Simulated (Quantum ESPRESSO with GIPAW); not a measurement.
# BPO4: from the crystal structure to its NMR spectrum

Aim: the magnetic shielding of every site in BPO4.

Main program and level: Quantum ESPRESSO with GIPAW 8.0dev (patched build); DFT, PBEsol, plane-wave PAW (pslibrary 1.0.0 recipes), scalar-relativistic, GIPAW; a patched development version of the program.

**1. Set-up**

Symmetry: I-4, No. 82, tetragonal system. Conventional cell: a = 4.332 Å, b = 4.332 Å, c = 6.640 Å, α = 90.00°, β = 90.00°, γ = 90.00°. Nearest to P lie 4 O at 1.54 Å. O has 1 B at 1.46 Å and 1 P at 1.54 Å nearest. Nearest to B lie 4 O at 1.46 Å. Farther neighbours and most contacts between anions are not listed.

The cell is an entry of the Crystallography Open Database; it need not be the form that is stable at ambient conditions.

This structure had its atoms relaxed beforehand (DFT, PBEsol, plane-wave PAW (pslibrary 1.0.0 recipes), Quantum ESPRESSO with GIPAW), starting from the database entry, since shieldings follow bond lengths closely.

**2. Self-consistent run**

The shielding is a linear response of the occupied states, which this run provides. It is converged far beyond what an energy needs, since the response uses the wavefunctions themselves. No empty states are asked for: the response is solved without them. The mesh has a spacing of 0.35 Å⁻¹ at most. The PAW files were made with ld1.x from the pslibrary 1.0.0 recipes, with GIPAW reconstruction switched on.

The input, scf.in:

```
&control
  calculation = 'scf'
  prefix = 'x'
  outdir = './tmp/'
  pseudo_dir = './'
/
&system
  ibrav = 0
  nat = 6
  ntyp = 3
  ecutwfc = 55
  ecutrho = 330
  nbnd = 16
/
&electrons
  conv_thr = 1.0d-10
  mixing_beta = 0.7
  electron_maxstep = 100
/
ATOMIC_SPECIES
  P 30.974 P.pbesol-n-kjpaw_psl.1.0.0-gipaw.UPF
  O 15.999 O.pbesol-n-kjpaw_psl.1.0.0-gipaw.UPF
  B 10.810 B.pbesol-n-kjpaw_psl.1.0.0-gipaw.UPF
CELL_PARAMETERS angstrom
  -2.16600000 2.16600000 3.32000000
  2.16600000 -2.16600000 3.32000000
  2.16600000 2.16600000 -3.32000000
ATOMIC_POSITIONS crystal
  P -0.00000000 -0.00000000 -0.00000000
  O 0.01805648 0.61316868 0.88547300
  O 0.86741652 0.98194352 0.59511220
  O 0.72769568 0.13258348 0.11452700
  O 0.38683132 0.27230432 0.40488780
  B 0.75000000 0.25000000 0.50000000
K_POINTS automatic
  6 6 6 0 0 0
```

The run is started by

```sh
> mpirun -np 4 pw.x -nk 4 -in scf.in > scf.out
```

The log of the run:

```text
using ibrav=0 with symmetry is DISCOURAGED, use correct ibrav instead

     bravais-lattice index     =            0
     lattice parameter (alat)  =       8.5364  a.u.
     unit-cell volume          =     420.4473 (a.u.)^3
     number of atoms/cell      =            6
     number of atomic types    =            3
     number of electrons       =        32.00
     number of Kohn-Sham states=           16
     kinetic-energy cutoff     =      55.0000  Ry
     charge density cutoff     =     330.0000  Ry
     scf convergence threshold =      1.0E-10
     mixing beta               =       0.7000
     number of iterations used =            8  plain     mixing
     Exchange-correlation= SLA-PW-PSX-PSC
                           (   1   4  10   8   0   0   0)
[...]
P                 5.00    30.97400     P ( 1.00)
     O                 6.00    15.99900     O ( 1.00)
     B                 3.00    10.81000     B ( 1.00)

      4 Sym. Ops. (no inversion) found
[...]
number of k points=    36
[...]
Dense  grid:    42585 G-vectors     FFT dimensions: (  50,  50,  50)

     Smooth grid:    23181 G-vectors     FFT dimensions: (  45,  45,  45)

     Check: negative core charge=   -0.000004

     Initial potential from superposition of free atoms

     starting charge      31.9996, renormalised to      32.0000
     Starting wfcs are   24 randomized atomic wfcs

     Self-consistent Calculation

     iteration #  1     ecut=    55.00 Ry     beta= 0.70
     Davidson diagonalization with overlap
     ethr =  1.00E-02,  avg # of iterations =  2.0

     total energy              =    -229.48173468 Ry
     estimated scf accuracy    <       1.55177773 Ry

     iteration #  2     ecut=    55.00 Ry     beta= 0.70
     Davidson diagonalization with overlap
     ethr =  4.85E-03,  avg # of iterations =  6.3

     total energy              =    -230.51177580 Ry
     estimated scf accuracy    <       0.61257342 Ry

     iteration #  3     ecut=    55.00 Ry     beta= 0.70
     Davidson diagonalization with overlap
     ethr =  1.91E-03,  avg # of iterations =  2.7

     total energy              =    -230.50680434 Ry
     estimated scf accuracy    <       0.19508713 Ry

[...]
total energy              =    -230.65918979 Ry
[...]
iteration # 28     ecut=    55.00 Ry     beta= 0.70
     Davidson diagonalization with overlap
     ethr =  3.04E-11,  avg # of iterations =  7.7

     total energy              =    -230.65918981 Ry
     estimated scf accuracy    <          6.5E-10 Ry

     iteration # 29     ecut=    55.00 Ry     beta= 0.70
     Davidson diagonalization with overlap
     ethr =  2.02E-12,  avg # of iterations =  6.7

     End of self-consistent calculation
     [one-electron energies left out]

!    total energy              =    -230.65918981 Ry
     total all-electron energy =     -1333.062592 Ry
     estimated scf accuracy    <          1.9E-11 Ry

     The total energy is the sum of the following terms:
     one-electron contribution =     -64.18781142 Ry
     hartree contribution      =      50.42347202 Ry
     xc contribution           =     -37.33768395 Ry
     ewald contribution        =     -97.07825211 Ry
     one-center paw contrib.   =     -82.47891435 Ry

     convergence has been achieved in  29 iterations
[...]
JOB DONE.
```

Elapsed: 46 s, on 4 MPI ranks of Arm Neoverse V2, shared host; peak memory 0.6 GiB; 3.1 min of CPU time.

It converged in 29 cycles to an estimated accuracy of 2e-11 Ry, on 36 irreducible k-points.

**3. Magnetic response**

The job finds the current that a weak uniform field induces (applied as a long wave, q_gipaw) and the field that this current makes at each nucleus. On atoms with p or d valence electrons much of the paramagnetic part arises close to the nucleus, where the PAW partial waves rebuild the true states. pawproj makes the reconstruction use the PAW data sets' own projectors.

The input, nmr.in:

```
&inputgipaw
  job = 'nmr'
  prefix = 'x'
  tmp_dir = './tmp/'
  restart_mode = 'from_scratch'
  verbosity = 'low'
  q_gipaw = 0.01
  spline_ps = .true.
  conv_threshold = 1.0d-11
  use_nmr_macroscopic_shape = .false.
  pawproj(1) = .true.
  pawproj(2) = .true.
  pawproj(3) = .true.
/
```

The run is started by

```sh
> mpirun -np 4 gipaw.x -in nmr.in > nmr.out
```

The log of the run:

```text
[banner, memory and clock lines left out]
[a note of our patched build left out]

     Parallelizing q-star over 1 images

     IMPORTANT: XC functional enforced from input :
     Exchange-correlation= PBESOL
                           (   1   4  10   8   0   0   0)
     Any further DFT definition will be discarded
     Please, verify this is what you really want

     Check: negative core charge=   -0.000004
[...]
alpha_pv=     42.2384 eV

     spline_ps is .false., expect some extrapolation errors

     q-space interpolation up to    66.00 Rydberg

     GIPAW job: nmr
     NMR macroscopic correction: no
[...]
Computing the magnetic susceptibility     isolve=0    ethr=  0.1000E-10
     Starting from scratch
     k-point #    1 of    36      pool #  1    cpu time:       0.7
[...]
End of magnetic susceptibility calculation

     f-sum rule (1st term):
           -30.2363          0.0007          0.0000
            -0.0007        -30.2363         -0.0000
             0.0000          0.0000        -30.2331

     f-sum rule (2nd term):
            -0.7253         -0.0007          0.0000
             0.0007         -0.7253          0.0000
             0.0000         -0.0000         -0.7285

     f-sum rule (should be   -30.9600):
           -30.9616         -0.0000          0.0000
             0.0000        -30.9616         -0.0000
             0.0000          0.0000        -30.9616

[... susceptibilities left out ...]
     Contributions to the NMR chemical shifts: -------------------------------

     Macroscopic shape contribution in ppm:                    0.00
             0.0000          0.0000          0.0000
             0.0000          0.0000          0.0000
             0.0000          0.0000          0.0000

     Core contribution in ppm:

     Atom  1  P   pos: (  0.000000  0.000000  0.000000)  core sigma:         907.87
     Atom  2  O   pos: (  0.709934  0.139227 -0.186862)  core sigma:         270.50
     Atom  3  O   pos: (  0.340269  0.230439  0.921823)  core sigma:         270.50
     Atom  4  O   pos: ( -0.230439  0.340269  0.548099)  core sigma:         270.50
     Atom  5  O   pos: (  0.139227  0.249057  0.186862)  core sigma:         270.50
     Atom  6  B   pos: (  0.000000  0.479496  0.367481)  core sigma:         164.77

     Bare contribution in ppm:

     Atom  1  P   pos: (  0.000000  0.000000  0.000000)  bare sigma:         -41.34
[...]
Atom  2  O   pos: (  0.709934  0.139227 -0.186862)  bare sigma:          43.84
[...]
Atom  3  O   pos: (  0.340269  0.230439  0.921823)  bare sigma:          43.84
[...]
Atom  4  O   pos: ( -0.230439  0.340269  0.548099)  bare sigma:          43.84
[...]
Atom  5  O   pos: (  0.139227  0.249057  0.186862)  bare sigma:          43.84
[...]
Atom  6  B   pos: (  0.000000  0.479496  0.367481)  bare sigma:         -45.08
[...]
Diamagnetic contribution in ppm:

     Atom  1  P   pos: (  0.000000  0.000000  0.000000)  dia sigma:          -1.98
[...]
Atom  2  O   pos: (  0.709934  0.139227 -0.186862)  dia sigma:          18.30
[...]
Atom  3  O   pos: (  0.340269  0.230439  0.921823)  dia sigma:          18.30
[...]
Atom  4  O   pos: ( -0.230439  0.340269  0.548099)  dia sigma:          18.30
[...]
Atom  5  O   pos: (  0.139227  0.249057  0.186862)  dia sigma:          18.30
[...]
Atom  6  B   pos: (  0.000000  0.479496  0.367481)  dia sigma:           2.89
[...]
Paramagnetic contribution in ppm:

     Atom  1  P   pos: (  0.000000  0.000000  0.000000)  para sigma:        -580.85
[...]
Atom  2  O   pos: (  0.709934  0.139227 -0.186862)  para sigma:          32.35
[...]
Atom  3  O   pos: (  0.340269  0.230439  0.921823)  para sigma:          32.35
[...]
Atom  4  O   pos: ( -0.230439  0.340269  0.548099)  para sigma:          32.35
[...]
Atom  5  O   pos: (  0.139227  0.249057  0.186862)  para sigma:          32.35
[...]
Atom  6  B   pos: (  0.000000  0.479496  0.367481)  para sigma:         -29.34
[...]
Paramagnetic US occ-occ contribution in ppm:

     Atom  1  P   pos: (  0.000000  0.000000  0.000000)  para_oo sigma:          -4.71
[...]
Atom  2  O   pos: (  0.709934  0.139227 -0.186862)  para_oo sigma:          -3.00
[...]
Atom  3  O   pos: (  0.340269  0.230439  0.921823)  para_oo sigma:          -3.00
[...]
Atom  4  O   pos: ( -0.230439  0.340269  0.548099)  para_oo sigma:          -3.00
[...]
Atom  5  O   pos: (  0.139227  0.249057  0.186862)  para_oo sigma:          -3.00
[...]
Atom  6  B   pos: (  0.000000  0.479496  0.367481)  para_oo sigma:          -0.13
[...]
Paramagnetic US L_R Q_R contribution in ppm:

     Atom  1  P   pos: (  0.000000  0.000000  0.000000)  para_lq sigma:          24.51
[...]
Atom  2  O   pos: (  0.709934  0.139227 -0.186862)  para_lq sigma:        -202.36
[...]
Atom  3  O   pos: (  0.340269  0.230439  0.921823)  para_lq sigma:        -202.36
[...]
Atom  4  O   pos: ( -0.230439  0.340269  0.548099)  para_lq sigma:        -202.36
[...]
Atom  5  O   pos: (  0.139227  0.249057  0.186862)  para_lq sigma:        -202.36
[...]
Atom  6  B   pos: (  0.000000  0.479496  0.367481)  para_lq sigma:          -3.28
[...]
Total NMR chemical shifts in ppm: ---------------------------------------
     (adopting the Simpson convention for anisotropy and asymmetry)-----------

     Atom  1  P   pos: (  0.000000  0.000000  0.000000)  Total sigma:         303.50
           298.7183        -40.7458          0.0000
            40.7458        298.7183          0.0000
             0.0000          0.0000        313.0782

     P       1    anisotropy:     14.36    eta:    0.0000
[...]
Atom  2  O   pos: (  0.709934  0.139227 -0.186862)  Total sigma:         159.64
           178.4794        -14.2932         30.2039
           -17.7095        138.1059        -17.6233
            23.3101        -16.4581        162.3338

     O       2    anisotropy:     69.79    eta:    0.3100
[...]
Atom  3  O   pos: (  0.340269  0.230439  0.921823)  Total sigma:         159.64
[... its tensor is left out ...]
     Atom  4  O   pos: ( -0.230439  0.340269  0.548099)  Total sigma:         159.64
[... its tensor is left out ...]
     Atom  5  O   pos: (  0.139227  0.249057  0.186862)  Total sigma:         159.64
[... its tensor is left out ...]
     Atom  6  B   pos: (  0.000000  0.479496  0.367481)  Total sigma:          89.83
            88.7335          4.6399         -0.0000
            -4.6399         88.7335          0.0000
            -0.0000          0.0000         92.0212

     B       6    anisotropy:      3.29    eta:    0.0000
[...]
```

Wall time 5.1 min (4 MPI ranks); peak memory 0.34 GiB; 20 min of CPU time.

The f-sum rule is met to 0.0016 of 31.0 (0.005 %). Converged shieldings require that this miss be small, but a small miss does not prove them.

From the symmetric part of each tensor, with principal values σ11 ≤ σ22 ≤ σ33: σ_iso is their mean, the span is σ33 − σ11 and the skew 3(σ_iso − σ22)/span. (gipaw.x prints an anisotropy in another convention.)

```
site  atom no.  atoms in cell  σ_iso (ppm)  span (ppm)  skew
   P         1              1        303.5        14.4  1.00
   O         2              4        159.6        77.0  0.63
   B         6              1         89.8         3.3  1.00
```

The macroscopic shape term is switched off. For a spherical sample the valence susceptibility of this run would add about 9 ppm to every site, a rough estimate, since the susceptibility converges slowly and lacks part of the PAW terms. Differences within the crystal don't depend on it, but shieldings of different compounds can't be compared to better than a few ppm without it.

An axis of order three or more runs through P and B, so two principal values coincide and the skew is ±1. In this run the largest span is that of O (site symmetry 1), with principal values 129.2, 143.6 and 206.2 ppm.

11B and 17O also have a quadrupolar coupling here. It is not given: on PAW files the efg job of this gipaw.x leaves out the augmentation charge of neighbouring atoms and can miss by tens of per cent.

**4. Sites, surroundings and shifts**

A shielding is counted from the bare nucleus and a shift from a reference compound, with the opposite sign. A fitted line does better than one reference, as its slope takes up part of the functional's error.

To turn shieldings into shifts, lines fitted to measured solids are used. 31P: δ = (270.1 − σ) / 1.158, zero at H3PO4 85%, fitted to 4 measured values, from AlPO4, CsH2PO4, Li3PO4 and NH4H2PO4, with a scatter of 0.89 ppm r.m.s. (this compound left out), on σ without the shape term; 11B: δ = (95.8 − σ), zero at BF3.Et2O, fitted to 4 measured values, from BN, Ca(BH4)2 and LiBH4, with a scatter of 2.2 ppm r.m.s., with σ taken with the shape term of a sphere (8.7 ppm here). Kinds of site that fitted badly were split off after the misses were seen, so the scatter is that of the points kept.

Covalently bonded atoms count as neighbours within 1.18 times the sum of their radii. Otherwise a cation's neighbours lie within 1.2 times its shortest bond (1.3 for large cations, each anion's radius taken off where they differ), and an anion's are the cations that count it.

```
site  atom no.  atoms in cell          surroundings     bonds (Å)  δ_iso (ppm)
   P         1              1           PO4, Q4(4B)         1.541        -28.8
   O         2              4  bridging B-O-P, 130°  1.46 to 1.54            -
   B         6              1                   BO4         1.465         -2.8
```

Simulated spectrum, 31P MAS at 8 kHz, 16.4 T (282.9 MHz), lines broadened by 1.2 ppm; rigid lattice, with dipolar and J couplings left out: a single narrow line at -28.8 ppm.

**5. What came out**

```json
{"31P shift": "-28.8 ppm", "11B shift": "-2.8 ppm", "17O shielding without shape term": "159.6 ppm"}
```

**Reading.** 31P has one site (PO4, Q4(4B)), with isotropic shift -28.8 ppm. 11B has one site (BO4), with isotropic shift -2.8 ppm. No sound run at another cutoff or mesh is at hand, so convergence rests on the f-sum rule and on experience with these files. This build of gipaw.x prints that it is not audited and that its numbers are no references by themselves. It also reports spline_ps as false although the input sets it; why was not traced. pw.x warned of eigenvalues not converged in some cycles of 2 ground-state runs, which then met the threshold.

[Banner, clock, file and message-heading lines were taken out of the pw.x and gipaw.x logs.]

[Logs are printed without paths, hosts, clocks, repeated set-up lines and the standing remarks that a program may print on its own settings, such as how far it seeks lower states.]

[Hosts, paths, dates, database ids (printed as entryN), source tags and the programs' standing remarks are cut or masked in the printed files.]

[Where no reference line passes its bar on scatter, no shift is given, so a measured shift of this compound may stand uncompared.]
